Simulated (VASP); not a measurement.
# Spin–orbit splitting of the valence-band top in SrO and its effect on the gap

Anyone who computes band edges of strontium oxide must decide whether spin–orbit coupling is worth including. Without it, the valence top at Γ is a threefold orbital level. With it, the level splits, and to first order symmetry fixes where one part lies once the other is known. The first attempt below contains an error in the step to the gap, which is found and corrected further on.

## From the spin–orbit operator to two levels

SrO has the rocksalt structure. Its valence top at Γ is mainly oxygen 2p, with three real orbital states $|x\rangle,|y\rangle,|z\rangle$ that transform like the coordinates. The starting point is

$$H_{so}=\mathbf h\cdot\boldsymbol\sigma,\qquad \mathbf h=\frac{\hbar}{4m^2c^2}\,\nabla V\times\mathbf p .$$

The first approximation is to keep only matrix elements within this triplet, which is first-order degenerate perturbation theory.

Under proper rotations $\mathbf h$ also behaves like a vector. The twofold rotations about the cube axes therefore remove every element $\langle a|h_c|b\rangle$ unless $a,b,c$ are all different. A fourfold rotation about $z$ gives $\langle x|h_z|y\rangle=-\langle y|h_z|x\rangle$, and the threefold rotations make the cyclic partners equal. Since $\mathbf h$ contains $\mathbf p$, its elements between real functions are imaginary. One real constant remains:

$$\langle a|h_c|b\rangle=-\frac{i\lambda}{2}\,\epsilon_{cab},\qquad \lambda=2i\,\langle x|h_z|y\rangle .$$

The matrices $-i\epsilon_{cab}$ are those of an angular momentum $l=1$. With $\mathbf s=\boldsymbol\sigma/2$,

$$H_{so}=\lambda\,\mathbf l\cdot\mathbf s,\qquad \mathbf l\cdot\mathbf s=\tfrac12\left[j(j+1)-l(l+1)-s(s+1)\right].$$

For $j=3/2$ the bracket is $\tfrac{15}{4}-2-\tfrac34=1$, so $\mathbf l\cdot\mathbf s=\tfrac12$. For $j=1/2$ it is $\tfrac34-2-\tfrac34=-2$, so $\mathbf l\cdot\mathbf s=-1$. Hence

$$E_{3/2}=\varepsilon_t+\frac{\lambda}{2},\qquad E_{1/2}=\varepsilon_t-\lambda,\qquad \Delta=E_{3/2}-E_{1/2}=\frac{3\lambda}{2}.$$

The cubic field does not split the fourfold level further. The character of $j=3/2$ is 4 for the identity, −1 for the eight threefold rotations and 0 for the other rotations. The squares sum to $16+8=24$, the number of rotations, so the representation is irreducible. The states are odd under inversion, and the levels are $\Gamma_8^-$ (fourfold) and $\Gamma_6^-$ (twofold).

## The numbers

The starting structure came from the Crystallography Open Database. All energies are computed in the local density approximation (LDA), and the levels of the two runs are placed on the common zero of the potential.

| quantity | symbol | value | unit | origin |
| --- | --- | --- | --- | --- |
| threefold level at Γ without spin-orbit coupling, from the valence top of that calculation | $\varepsilon_t$ | 0 | eV | computed [1] |
| twofold level with spin-orbit coupling, same zero | $E_{1/2}$ | −0.04060 | eV | computed [2] |
| gap without spin-orbit coupling | $E_g^0$ | 3.109 | eV | computed [1] |
| k meshes without and with spin-orbit coupling | $\mathbf{k}$ | 8×8×8; 8×8×8 | – | settings of the runs |

[1] Computed: VASP 6.6.1, plane waves and PAW, Kohn-Sham DFT, LDA.

[2] Computed: VASP 6.6.1, plane waves and PAW, Kohn-Sham DFT, LDA, spin-orbit coupling.

The twofold level gives the coupling constant:

$$\lambda=\varepsilon_t-E_{1/2}=0-(-0.04060\ \text{eV})=0.04060\ \text{eV}.$$

The fourfold level and the splitting follow:

$$E_{3/2}=\varepsilon_t+\frac{\lambda}{2}=0+\frac{0.04060\ \text{eV}}{2}=0.02030\ \text{eV},$$

$$\Delta=\frac{3\lambda}{2}=\frac{3\times0.04060\ \text{eV}}{2}=0.06090\ \text{eV}.$$

For the gap, the conduction edge is needed too. It lies at X, is orbitally non-degenerate and can be described by a real function, in which the imaginary Hermitian operator $\mathbf h$ has zero expectation value. It does not move in first order. The valence top opens by $\Delta$, so the gap shrinks by $\Delta$:

$$-\delta E_g=\Delta=0.06090\ \text{eV},$$

$$E_g^{SO}=3.109\ \text{eV}-0.06090\ \text{eV}=3.048\ \text{eV}.$$

## The trace raises the alarm

The operator $\lambda\,\mathbf l\cdot\mathbf s$ has no trace: $4\times\tfrac12+2\times(-1)=0$. The shifts of the six states must therefore sum to zero.

With a fixed conduction edge, a gap smaller by $\Delta$ puts the fourfold level at $\varepsilon_t+\Delta$. The twofold level lies at $\varepsilon_t-2\Delta/3$. The shifts then sum to $4\Delta-4\Delta/3=8\Delta/3$, which is not zero, so the gap just found cannot be right.

The fault is the reference point. $\Delta$ is the distance between the two new levels, whereas the change of the gap is counted from the old threefold level to the new edge. That edge is the fourfold level, which rises by only $\Delta/3=\lambda/2$. The corrected steps are

$$-\delta E_g=\frac{\lambda}{2}=\frac{0.04060\ \text{eV}}{2}=0.02030\ \text{eV},$$

$$E_g^{SO}=3.109\ \text{eV}-0.02030\ \text{eV}=3.089\ \text{eV},$$

$$\frac{-\delta E_g}{E_g^0}=\frac{0.02030}{3.109}=0.65\,\%.$$

## Against the calculation with spin–orbit coupling

| quantity | this estimate | held against | unit | estimate less reference |
| --- | --- | --- | --- | --- |
| fourfold level, against the calculation with spin-orbit coupling | 0.02030 | 0.02210 (a) | eV | −0.0018 |
| splitting | 0.06090 | 0.06270 (a) | eV | −0.0018 (−2.9 %) |
| gap | 3.089 | 3.087 (a) | eV | +0.0020 (+0.1 %) |

(a) Full calculation, as in [2].

The reference is the same LDA run from which the twofold level was taken. The comparison therefore tests the two-to-one ratio of the shifts and the fixed conduction edge, but not the strength of the coupling. The three misses are really one: the fourfold level is predicted 0.0018 eV too low, and the splitting and the gap inherit this within rounding.

The fixed conduction edge is confirmed. The full gap falls by $3.109-3.087=0.022$ eV, which matches the rise of the fourfold level to the last printed digit of the gaps.

## What the small miss says about SrO

In the full calculation the weighted centre of the six states has moved up slightly. Two causes come into question.

The first is coupling to other levels of the same symmetry. The filled strontium 4p triplet lies below the valence top and is also odd. The symmetry argument above gives a coupling $\lambda'\,\mathbf l\cdot\mathbf s$ between the two triplets, and second-order theory then raises the upper one by $a(\mathbf l\cdot\mathbf s)^2$, with $a=\lambda'^2/(\varepsilon_t-\varepsilon_{4p})$. The twofold level rises by $a$ and the fourfold by $a/4$. Reading $\lambda$ from the twofold level then places the fourfold level too low by $3a/4$, so $a$ of roughly 2 meV would account for the miss. The sign is argued; that this coupling supplies the full amount is conjecture.

The second is the common zero, which holds only as far as spin–orbit coupling leaves the density unchanged. If all levels of the second run appeared higher by $\delta$, the prediction would be too low by $3\delta/2$, so roughly 1 meV would suffice. The full calculation shows no such common shift: the conduction edge moves by only about 0.2 meV. The potential at the oxygen core does rise by roughly 1 meV, so a local response of the density may contribute beside the coupling to strontium 4p.

Strontium can also enter the coupling constant itself, which is a weighted mean of the atomic constants of the atoms that carry the state, enhanced by the compression of the orbital in the crystal. In the full calculation the strontium 4p triplet splits by roughly 1.2 eV, so even a few per cent of strontium p character in the valence top would add noticeably to $\lambda$. The shares are not separated here.

The first-order picture thus holds in SrO to about 2 meV. It would fail where heavier atoms make the coupling comparable with the distance to other levels of the same symmetry. For the gap of SrO, spin–orbit coupling is a minor correction: the usual underestimate of such gaps by the LDA is far larger. It matters when the structure of the valence top itself is wanted, since it turns a threefold orbital level into a fourfold edge with a twofold level below.

Wall times in the study that this comes from, which may hold more runs than are used here (VASP, SrO, 2 atoms, k-mesh 8×8×8, cutoff 460 eV), all on 4 MPI ranks of AMD EPYC 7R43 (Zen 3), shared host:

| run | level | wall time |
| --- | --- | --- |
| relaxation of atoms | LDA | 4.6 s |
| SCF and bands | LDA | 16 s |
| SCF and bands | LDA, spin-orbit | 82 s |
